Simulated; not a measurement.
# Hf2S (P6_3/mmc): relaxation for a chemical potential

Wanted: Hf2S (P6_3/mmc) at rest, in the settings of the defect cells.

Main program and level: unnamed code; plane-wave PAW DFT, r2SCAN; relaxation of a reference phase for chemical potentials; PAW set soft_1.

## (1) The starting structure

The structure is hexagonal, space group P6_3/mmc (No. 194). Conventional cell: a = 3.374 Å, b = 3.374 Å, c = 11.717 Å, α = 90.00°, β = 90.00°, γ = 120.00°. Nearest to Hf lie 3 S at 2.62 Å. S has 6 Hf at 2.62 Å nearest. Farther neighbours and most contacts between anions are not listed.

## (2) Reference phase

Cell and atoms are relaxed together, until forces and stress fall under their thresholds.

Contents of r2scan/input.yaml:

```yaml
crystal:
  lattice:
    - [3.3742738, 0.0, 0.0]
    - [-1.6871369, 2.9222068, 0.0]
    - [0.0, 0.0, 11.717407]
  atoms:
    - { symbol: Hf, position: [0.66666667, 0.33333333, 0.89981164] }
    - { symbol: Hf, position: [0.33333333, 0.66666667, 0.39981164] }
    - { symbol: Hf, position: [0.66666667, 0.33333333, 0.60018836] }
    - { symbol: Hf, position: [0.33333333, 0.66666667, 0.10018836] }
    - { symbol: S, position: [0.0, 0.0, 0.75] }
    - { symbol: S, position: [0.0, 0.0, 0.25] }
basis:
  ecutwfc: 500
  xc_grid: 2
hamiltonian:
  xc: r2scan
  pseudopotentials: { kind: paw, paw: { folder: soft_1 } }
kpoints:
  mp_grid: { grid: [13, 13, 4] }
scf:
  occupations: { method: fermi_dirac, width: 0.05 }
  max_iter: 150
output:
  forces: true
  stress: true
relax:
  f_tol: 0.01
  max_steps: 60
  cell: {}
checkpoint:
  write: "../r2scan.run"
  compress: false
  write_wavefunctions: false
  write_every: 100000
```

Started as:

```sh
dft run input.yaml --threads 4 --pin off --max-ram 6594MiB --backend cpu --events-out ev --progress --plain --runs-dir out
```

Numbers of over 12 decimals in the logs are rounded to 6 here.

Output:

```text
[... repeated set-up lines and file paths are left out, and long positions are rounded to six places ...]
Engine: dft, aarch64-unknown-linux-gnu
Pseudopotentials: kind: paw
Pseudopotential: Hf, paw, valence charge 26, recommended cutoff 500 eV (meta_gga), soft_1/Hf.paw
Pseudopotential: S, paw, valence charge 6, recommended cutoff 500 eV (meta_gga), soft_1/S.paw
Functional definition: r2SCAN
  parameter k0 = 0.174
  parameter k1 = 0.065
  parameter a1 = 4.9479
  exchange = r2scan_x(k0 = k0, k1 = k1, a1 = a1)
  correlation = r2scan_c
Crystal: 6 atoms, lattice volume = 115.537 Å³
Basis set: ecut = 500 eV, 2923 PW (Γ), exchange–correlation on 50×50×180 points (8 copies of the dense FFT grid, shifted against one another)
Bands: 70, of which v1, the nominal top of the filled ones, is band 58 counted from 1 (57 counted from 0)
Symmetry: 24 space group operations
Space group: P63/mmc (ITA 194), of the structure as read, at distance tolerance 4.9e-5 Å
k-points: 63 of 676
Non-local potential: Hf, projectors of the file, l = 0: 3, l = 1: 2, l = 2: 2, l = 3: 3
Non-local potential: S, projectors of the file, l = 0: 2, l = 1: 2, l = 2: 1
PAW form: soft (Blöchl's): semilocal exchange-correlation on the pseudo side does not see the compensation charge
PAW frozen core: Hf, regenerated for the run's functional (the file was generated under x = pbe(κ = 0.804, μ = 0.219515), c = pbe(β = 0.066725))
PAW frozen core: S, regenerated for the run's functional (the file was generated under x = pbe(κ = 0.804, μ = 0.219515), c = pbe(β = 0.066725))
PAW one-centre angular grid: Hf, 974 points (default); XC on 224 Gauss nodes
PAW one-centre angular grid: S, 302 points (default); XC on 160 Gauss nodes
Initial density: superposition of atomic densities (chi_scale 0.1, normalization cell, long waves kept (reshape's long-wave potential 0.09 eV rms))
Initial wavefunctions: pseudopotential atomic-orbital guess
Functional: x = r2scan, c = r2scan; τ floored in thin density (d = 2e-4 eV/Å³)
SCF iter   1: F=—  HF=-64758.708749 eV  |F-HF|=—  |Δ(HF+E_count)|=         —  Δρ=6.80e-2  dr2=2.56e1  dr2_τ=1.63e-1  ethr=3.10e-3  ⟨swp⟩=6.0  Hψ=15293  notcnv=0  defer=12
preconditioner: auto → Kerker (q_TF=auto, 2.730 Å⁻¹)  [metal: Δε(μ)=0.028 eV  Ē_g=17.894 eV  σ=0.050 eV  W_gap=0.14  n_scr=52 (ndim 8)  ℏωp=35.9 eV  f_vac=0.000  D(μ)=1.53/eV (n_scr^D=4)]
SCF iter   2: F=—  HF=-64755.926126 eV  |F-HF|=—  |Δ(HF+E_count)|=    2.78e0  Δρ=4.19e-2  dr2=1.15e1  dr2_τ=5.62e-2  ethr=3.10e-3  ⟨swp⟩=3.4  Hψ=7557  notcnv=0  defer=220
SCF iter   3: F=—  HF=-64754.546531 eV  |F-HF|=—  |Δ(HF+E_count)|=    1.38e0  Δρ=2.12e-2  dr2=1.82e0  dr2_τ=4.65e-2  ethr=3.10e-3  ⟨swp⟩=3.9  Hψ=8613  notcnv=0  defer=222
SCF iter   4: F=—  HF=-64753.878093 eV  |F-HF|=—  |Δ(HF+E_count)|=   6.68e-1  Δρ=1.38e-2  dr2=4.49e-1  dr2_τ=5.02e-3  ethr=1.56e-3  ⟨swp⟩=3.1  Hψ=8618  notcnv=0  defer=227
SCF iter   5: F=—  HF=-64753.809050 eV  |F-HF|=—  |Δ(HF+E_count)|=   6.90e-2  Δρ=5.07e-3  dr2=3.46e-2  dr2_τ=3.67e-3  ethr=3.87e-4  ⟨swp⟩=3.7  Hψ=7995  notcnv=0  defer=227
SCF iter   6: F=—  HF=-64753.812863 eV  |F-HF|=—  |Δ(HF+E_count)|=   3.81e-3  Δρ=2.16e-3  dr2=6.42e-3  dr2_τ=2.21e-4  ethr=2.99e-5  ⟨swp⟩=4.1  Hψ=9719  notcnv=0  defer=222
SCF iter   7: F=—  HF=-64753.814254 eV  |F-HF|=—  |Δ(HF+E_count)|=   1.39e-3  Δρ=7.54e-4  dr2=6.04e-4  dr2_τ=2.79e-5  ethr=5.53e-6  ⟨swp⟩=2.0  Hψ=7227  notcnv=0  defer=222
SCF iter   8: F=—  HF=-64753.814318 eV  |F-HF|=—  |Δ(HF+E_count)|=   6.41e-5  Δρ=2.35e-4  dr2=1.11e-4  dr2_τ=2.92e-6  ethr=5.21e-7  ⟨swp⟩=2.0  Hψ=7100  notcnv=0  defer=222
SCF iter   9: F=—  HF=-64753.814301 eV  |F-HF|=—  |Δ(HF+E_count)|=   1.72e-5  Δρ=6.44e-5  dr2=9.12e-6  dr2_τ=3.19e-7  ethr=9.53e-8  ⟨swp⟩=2.0  Hψ=7492  notcnv=0  defer=222
SCF iter  10: F=—  HF=-64753.814310 eV  |F-HF|=—  |Δ(HF+E_count)|=   9.16e-6  Δρ=1.63e-5  dr2=2.61e-7  dr2_τ=1.18e-8  ethr=7.86e-9  ⟨swp⟩=2.0  Hψ=7749  notcnv=0  defer=222
SCF iter  11: F=-64753.814311 eV  HF=-64753.814311 eV  |F-HF|=2.41e-9  |Δ(HF+E_count)|=   1.25e-7  Δρ=7.93e-6  dr2=3.89e-8  dr2_τ=3.35e-9  ethr=8.62e-11  ⟨swp⟩=5.0  Hψ=19036  notcnv=0
SCF 1 converged in 11 iterations: F = -64753.814311 eV  dr2 = 3.89e-8
  greatest PAW one-centre occupation: 0.998 electrons in one spin orbital (limit 2), on the Hf atom at site 2 (counted from 0), in its partial waves of l = 3
relax step   1: F+E_penalty+E_count = -64753.81431053 eV  Δ(F+E_penalty+E_count) = +0.000e0 eV  max|allowed force component| = 2.820e-2 eV/Å  Δτ_max = 0.0000 Å  P = +0.917 GPa  Ω = 115.537 Å³  (11 SCF iters, dr2 threshold 1.00e-7 eV, accepted)
[... the SCF cycles and remarks between the steps are left out from here to the last step ...]
relax step   2: F+E_penalty+E_count = -64753.75248730 eV  Δ(F+E_penalty+E_count) = +6.182e-2 eV  max|allowed force component| = 4.219e-1 eV/Å  Δτ_max = 0.0332 Å  P = -3.532 GPa  Ω = 119.359 Å³  energy of the carried Pulay correction = -4.661e-4 eV  (9 SCF iters, dr2 threshold 6.00e-7 eV, rejected (line search))
relax step   3: F+E_penalty+E_count = -64753.81627464 eV  Δ(F+E_penalty+E_count) = -1.964e-3 eV  max|allowed force component| = 2.804e-2 eV/Å  Δτ_max = 0.0039 Å  P = +0.077 GPa  Ω = 116.220 Å³  energy of the carried Pulay correction = -8.432e-5 eV  (13 SCF iters, accepted)
relax step   4: F+E_penalty+E_count = -64753.81637162 eV  Δ(F+E_penalty+E_count) = -9.698e-5 eV  max|allowed force component| = 1.905e-2 eV/Å  Δτ_max = 0.0008 Å  P = +0.072 GPa  Ω = 116.217 Å³  energy of the carried Pulay correction = -8.404e-5 eV  (6 SCF iters, dr2 threshold 7.07e-8 eV, accepted)
relax step   5: F+E_penalty+E_count = -64753.81642930 eV  Δ(F+E_penalty+E_count) = -5.768e-5 eV  max|allowed force component| = 5.176e-3 eV/Å  Δτ_max = 0.0018 Å  P = -0.017 GPa  Ω = 116.292 Å³  energy of the carried Pulay correction = -9.322e-5 eV  (7 SCF iters, dr2 threshold 3.24e-8 eV, accepted)
Initial wavefunctions: pseudopotential atomic-orbital guess (no wavefunctions were taken with the density)
iter 1 solved again at ethr=2.44e-7 eV; its pass at ethr=3.10e-3 eV (dr2=2.83e-4 eV) is discarded
SCF iter   1: F=—  HF=-64753.816536 eV  |F-HF|=—  |Δ(HF+E_count)|=         —  Δρ=1.02e-5  dr2=2.02e-8  dr2_τ=4.09e-8  ethr=2.44e-7  ⟨swp⟩=4.0  Hψ=28894  notcnv=0
eigensolver tolerance schedule: the retry pair's looser diagonalisation over-reported the residual by 14001.08 of it (diagonalisation noise at an unbounded share of the residual, at the tolerance the schedule requests for it); [...]
SCF iter   2: F=—  HF=-64753.816526 eV  |F-HF|=—  |Δ(HF+E_count)|=   9.72e-6  Δρ=5.23e-6  dr2=8.12e-9  dr2_τ=6.12e-9  ethr=1.74e-11  ⟨swp⟩=3.6  Hψ=12044  notcnv=0
SCF iter   3: F=—  HF=-64753.816526 eV  |F-HF|=—  |Δ(HF+E_count)|=   1.17e-7  Δρ=2.39e-6  dr2=3.44e-9  dr2_τ=9.26e-10  ethr=7.00e-12  ⟨swp⟩=2.1  Hψ=7642  notcnv=0
SCF iter   4: F=—  HF=-64753.816526 eV  |F-HF|=—  |Δ(HF+E_count)|=   1.91e-8  Δρ=5.95e-7  dr2=9.33e-10  dr2_τ=4.46e-11  ethr=2.97e-12  ⟨swp⟩=2.0  Hψ=7056  notcnv=0
SCF iter   5: F=—  HF=-64753.816526 eV  |F-HF|=—  |Δ(HF+E_count)|=  2.69e-10  Δρ=3.87e-7  dr2=1.86e-10  dr2_τ=2.39e-11  ethr=1.00e-12  ⟨swp⟩=2.0  Hψ=6603  notcnv=0
SCF iter   6: F=-64753.816526 eV  HF=-64753.816526 eV  |F-HF|=1.46e-11  |Δ(HF+E_count)|=  6.11e-10  Δρ=6.76e-8  dr2=7.47e-12  dr2_τ=5.28e-13  ethr=1.00e-12  ⟨swp⟩=5.0  Hψ=18982  notcnv=0
SCF 6 converged in 6 iterations: F = -64753.816526 eV  dr2 = 7.47e-12
relax step   6: F+E_penalty+E_count = -64753.81652599 eV  Δ(F+E_penalty+E_count) = -9.669e-5 eV  max|allowed force component| = 5.254e-3 eV/Å  Δτ_max = 0.0000 Å  P = -0.016 GPa  Ω = 116.292 Å³  stress off target by 3.71e-2 GPa  SCF on the basis re-selected at this cell (its energy is not comparable with the rows above)  (6 SCF iters)
basis re-selected at this cell: Δ(F+E_penalty+E_count) = -9.669e-5 eV, ΔP = +0.000 GPa vs the last step (what re-selecting the basis moved, of the pressure what is left beyond the Pulay correction that the steps carried, after the strain that the cell walked [...]
SCF converged after 6 iterations
Free energy (F): -64753.816526 eV
Harris-Foulkes:  -64753.816526 eV  (|F-HF|=1.46e-11)
Internal energy: -64753.795270 eV  (E = F + TS)
E sigma→0 (E₀):  -64753.805898 eV
Entropy (-TS):   -0.021256 eV (-3.543 meV/atom)
Fermi energy:    17.120857 eV
--- Per-component energies (eV) ---
  E_band       = -163.338326
  E_kinetic    = 1846.668380
  E_local      = -27338.243009  (includes V_loc(G=0)·N_el)
  E_nonlocal   = 290.892934
  E_hartree    = 13273.556631
  E_xc         = -1177.456314
  E_vxc        = -1302.269377  (∫ρ·V_xc dr)
  E_paw        = -32115.280648  (= ΣΔE_a)
  E_vpaw       = -271.510415  (= ΣTr[D̂ρ^β])
  E_aug_tail   = 0.000339  (compensation charges beyond the density's cutoff)
  E_vtau       = 64.009810  (kinetic-family band-sum trace: ∫τ·v_τ [+ j·A + Jᵃ·Aᵃ] dr)
  E_ewald      = -19535.000265
  E_core_change = 1.066683  (= ΣΔE_core)
  E_smearing   = -0.021256  (= −TS)
  E_closure    = -0.000000  (closes the sum)
  Σ components = -64753.816526   (vs F -64753.816526, Δ=0.00e0)
--- Forces (eV/Å), atoms counted from 1 ---
  atom   1  Hf     0.00000000     0.00000000    -0.00525381
  atom   2  Hf     0.00000000    -0.00000000    -0.00525381
  atom   3  Hf     0.00000000     0.00000000     0.00525381
  atom   4  Hf    -0.00000000    -0.00000000     0.00525381
  atom   5  S     -0.00000000    -0.00000000     0.00000000
  atom   6  S     -0.00000000     0.00000000     0.00000000
  max |Σ_I F_I| component: 4.63e-17 eV/Å
--- Stress (GPa, compression-positive) ---
       -0.037091       0.000000       0.000000
        0.000000      -0.037091      -0.000000
        0.000000      -0.000000       0.026066
  P = ⅓ Tr σ = -0.0160 GPa (-0.160 kbar)
--- Relaxed structure (5 steps of the walk, 4 accepted, 1 SCFs on fresh bases) ---
  F+E_penalty+E_count = -64753.81652599 eV   max|allowed force component| = 5.254e-3 eV/Å   (the final SCF, on the basis selected at the relaxed cell)
  cell:  # Å, volume = 116.2918 Å³
    - [3.381407, 0, 0]
    - [-1.690704, 2.928385, 0]
    - [0.0, 0, 11.744204]
  atoms:
    - { symbol: Hf, position: [0.666667, 0.333333, 0.899698] }
    - { symbol: Hf, position: [0.333333, 0.666667, 0.399698] }
    - { symbol: Hf, position: [0.666667, 0.333333, 0.600302] }
    - { symbol: Hf, position: [0.333333, 0.666667, 0.100302] }
    - { symbol: S, position: [0, 0, 0.75] }
    - { symbol: S, position: [0, 0, 0.25] }
```

The job ended after 80 s (4 threads of Arm Neoverse V2, shared host; peak memory 0.94 GiB).

The steps of the relaxation:

| step | energy less that of the first step (eV) | largest force component (eV/Å) | pressure (GPa) | volume (Å³) |
| --- | --- | --- | --- | --- |
| 1 | 0.0000 | 0.0282 | 0.92 | 115.54 |
| 2 | 0.0618 | 0.4219 | -3.53 | 119.36 |
| 3 | -0.0020 | 0.0280 | 0.08 | 116.22 |
| 4 | -0.0021 | 0.0191 | 0.07 | 116.22 |
| 5 | -0.0021 | 0.0052 | -0.02 | 116.29 |
| 6* | -0.0022 | 0.0053 | -0.02 | 116.29 |

Relaxation steps marked * repeat the geometry before them on a plane-wave basis chosen anew for their cell, so energy and pressure can jump there. Relaxation step 2 was tried and not accepted.

The run keeps the 24 symmetry operations that it works with, so distortions that break them were not tested.

| conventional cell, symmetrised | before | after | change |
| --- | --- | --- | --- |
| a (Å) | 3.374 | 3.381 | +0.2 % |
| b (Å) | 3.374 | 3.381 | +0.2 % |
| c (Å) | 11.717 | 11.744 | +0.2 % |
| volume (Å³/atom) | 19.26 | 19.38 | +0.7 % |

Final coordinates:

```xyz
6
Lattice="3.3814 0.0000 0.0000 -1.6907 2.9284 0.0000 0.0000 0.0000 11.7442" Properties=species:S:1:pos:R:3 pbc="T T T"
Hf    1.6907    0.9761   10.5662
Hf    0.0000    1.9523    4.6941
Hf    1.6907    0.9761    7.0501
Hf    0.0000    1.9523    1.1780
S     0.0000    0.0000    8.8082
S     0.0000    0.0000    2.9361
```

Numbers from this step:

| Quantity | Value |
| --- | --- |
| energy per atom on the program's zero | -10792.3010 eV |

The relaxation ends with a largest force component of 0.0053 eV/Å and a pressure of -0.02 GPa.

## (3) Summary of results

| Property | Result |
| --- | --- |
| formation energy from Hf (hcp) and S (Pnnm) | -1.171 eV/atom |
| volume per atom, start and end | 19.26 and 19.38 Å³ |
| cell vectors at the end, lengths | 3.381, 3.381, 11.744 Å |

**Reading.** The cell grew by 0.7 % in volume. The energy per atom is on the program's own zero and has a meaning only in differences between runs alike.

[Logs are printed without paths, hosts, clocks, repeated set-up lines and the standing remarks that a program may print on its own settings, such as how far it seeks lower states.]

[Elemental Th, Pa, Ac and Ra were run at their measured lattice, without relaxation.]

[Hosts, paths, dates, database ids (printed as entryN), source tags and the programs' standing remarks are cut or masked in the printed files.]
